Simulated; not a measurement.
# Calculated records

Some values are withheld and marked by numbers in brackets.

```xyz
24
Lattice="7.443 0.000 0.000 0.000 5.543 0.000 -2.427 0.000 7.880" Properties=species:S:1:pos:R:3 pbc="T T T" subject="Collinear magnetic orders of BaV3O8" method="PBEsol with U = 3.2 eV on V d; plane-wave spin-polarised DFT, collinear, default PAW files, self-consistent single point (and 2 further levels or steps)" program="unnamed code" settings_of_one_run="cutoff 420 eV, 4×4×4 k-mesh, Fermi-Dirac occupations, smearing width 0.05 eV, start orbitals atoms" cost="9 runs, 69 s in all on 1 × NVIDIA GB200 with 32 threads of Arm Neoverse V2, shared host (the runs of this entry)" notes="In doubt: couplings from runs with rigid moments are approximate, which bears on exchange couplings and what follows from them. Functional: PBEsol with U = 3.2 eV on V d. The cell is a computed entry of a database, at its computed volume; whether it is the phase that this substance takes at low temperature was not checked, so the results belong to this structure alone" lowest_state_found="ferromagnetic (initial antiferro ++−−−+)" largest_site_moment_in_that_state="[1]" net_moment_a_cell_in_that_state="-2 μB" next_state="antiferromagnetic, 0.101 meV a magnetic atom higher"
Ba    0.672    1.386    4.703
Ba    4.345    4.157    3.177
V     2.157    4.157    6.809
V     6.377    1.386    1.427
V     4.166    1.386    5.667
V    -1.361    4.157    6.453
V     0.850    4.157    2.213
V     2.859    1.386    1.071
O     5.561    2.783    5.519
O     5.561    5.531    5.519
O     2.174    5.525    1.787
O     4.546    1.386    7.768
O     4.823    4.157    0.551
O    -0.545    0.012    2.361
O     3.762    1.386    4.055
O     0.400    4.157    6.410
O     2.174    2.790    1.787
O    -0.545    2.760    2.361
O     1.255    4.157    3.825
O     0.470    4.157    0.112
O     2.842    2.753    6.093
O     0.193    1.386    7.329
O     2.842    0.018    6.093
O     4.616    1.386    1.470
```

```xyz
18
Lattice="1.857 -6.050 0.000 1.857 6.050 0.000 0.000 0.000 11.753" Properties=species:S:1:pos:R:3 pbc="T T T" subject="Collinear magnetic orders of EuNi5As3" method="PBEsol with U = 6 eV on Eu f; plane-wave spin-polarised DFT, collinear, default PAW files, self-consistent single point (and 2 further levels or steps)" program="unnamed code" settings_of_one_run="cutoff 420 eV, 10×10×4 k-mesh, Fermi-Dirac occupations, smearing width 0.1 eV, search for lower states off, start orbitals atoms" cost="6 runs, 12 min in all on 1 × NVIDIA GB200 with 32 threads of Arm Neoverse V2, shared host (the runs of this entry)" notes="The program’s warnings: filled band counts differ across k points. Functional: PBEsol with U = 6 eV on Eu f. The cell is a computed entry of a database, at its computed volume; whether it is the phase that this substance takes at low temperature was not checked, so the results belong to this structure alone. The program’s own search for lower states was off in the run that this rests on. The 4f shell is half filled, so it carries no orbital moment to first order." lowest_state_found="antiferromagnetic (initial antiferro +−+−++−+−−−+)" largest_site_moment_in_that_state="[2]" net_moment_a_cell_in_that_state="0 μB" next_state="ferromagnetic, 0.411 meV a magnetic atom higher"
Eu    1.857   -1.975    8.815
Eu    1.857    1.975    2.938
Ni    1.857   -2.341    5.095
Ni    1.857    2.341   10.972
Ni    1.857    0.000    5.877
Ni    1.857    0.000    0.000
Ni    1.857    5.458    1.698
Ni    1.857   -5.458   10.056
Ni    1.857   -5.458    7.575
Ni    1.857   -2.341    0.782
Ni    1.857    2.341    6.659
Ni    1.857    5.458    4.179
As    1.857    4.585   11.250
As    1.857   -1.392    2.938
As    1.857    4.585    6.380
As    1.857   -4.585    5.373
As    1.857    1.392    8.815
As    1.857   -4.585    0.503
```

```xyz
22
Lattice="0.000 4.955 4.955 4.955 0.000 4.955 4.955 4.955 0.000" Properties=species:S:1:pos:R:3 pbc="T T T" subject="Magnetic state of Y2Mn2O7 from several starts" method="PBEsol with U = 4 eV on Mn d; plane-wave spin-polarised DFT, collinear, default PAW files, self-consistent single point (and 2 further levels or steps)" program="unnamed code" settings_of_one_run="cutoff 420 eV, 4×4×4 k-mesh, Fermi-Dirac occupations, smearing width 0.05 eV, start orbitals atoms" cost="4 runs, 12 s in all on 1 × NVIDIA GB200 with 32 threads of Arm Neoverse V2, shared host (the runs of this entry)" notes="In doubt: couplings from runs with rigid moments are approximate, which bears on exchange couplings and what follows from them. Functional: PBEsol with U = 4 eV on Mn d. The cell is a database entry; whether it is the phase that this substance takes at low temperature was not checked, so the results belong to this structure alone." lowest_state_found="ferromagnetic (initial ferro ++++)" largest_site_moment_in_that_state="[3]" net_moment_a_cell_in_that_state="12 μB" next_state="ferrimagnetic, 17.7 meV a magnetic atom higher"
Y     1.239    1.239    1.239
Y     1.239    3.716    3.716
Y     3.716    3.716    1.239
Y     3.716    1.239    3.716
Mn    6.194    6.194    6.194
Mn    6.194    3.716    3.716
Mn    3.716    3.716    6.194
Mn    3.716    6.194    3.716
O     9.443    7.432    7.432
O     4.955    6.965    4.955
O     5.422    7.432    7.432
O     4.955    2.944    4.955
O     7.432    9.443    7.432
O     4.955    4.955    6.965
O     7.432    5.422    7.432
O     4.955    4.955    2.944
O     2.944    4.955    4.955
O     7.432    7.432    9.443
O     6.965    4.955    4.955
O     7.432    7.432    5.422
O     0.000    0.000    0.000
O     2.477    2.477    2.477
```

Q: Give the missing entries.

[1] largest site moment in that state (BaV3O8): 0.683 μB. Of the runs that finished, the ferromagnetic state from the start «antiferro ++−−−+» lies lowest, with moments up to 0.683 μB, 0.10 meV a magnetic atom below the next, an antiferromagnetic state.
[2] largest site moment in that state (EuNi5As3): 6.88 μB. Of the runs that finished, the antiferromagnetic state from the start «antiferro +−+−++−+−−−+» lies lowest, with moments up to 6.88 μB, 0.41 meV a magnetic atom below the next, a ferromagnetic state.
[3] largest site moment in that state (Y2Mn2O7): 2.77 μB. Of the runs that finished, the ferromagnetic state from the start «ferro ++++» lies lowest, with moments up to 2.77 μB, 18 meV a magnetic atom below the next, a ferrimagnetic state.

[Logs and program files are shortened in this print: banners, set-up blocks, solver, clock and traceback lines can be left out without a mark of their own.]

[Logs are printed without paths, hosts, clocks, repeated set-up lines and the standing remarks that a program may print on its own settings, such as how far it seeks lower states.]

[Hosts, paths, dates, database ids (printed as entryN), source tags and the programs' standing remarks are cut or masked in the printed files.]

[Where a cell is said to come from a database of computed structures, the database is the Materials Project.]
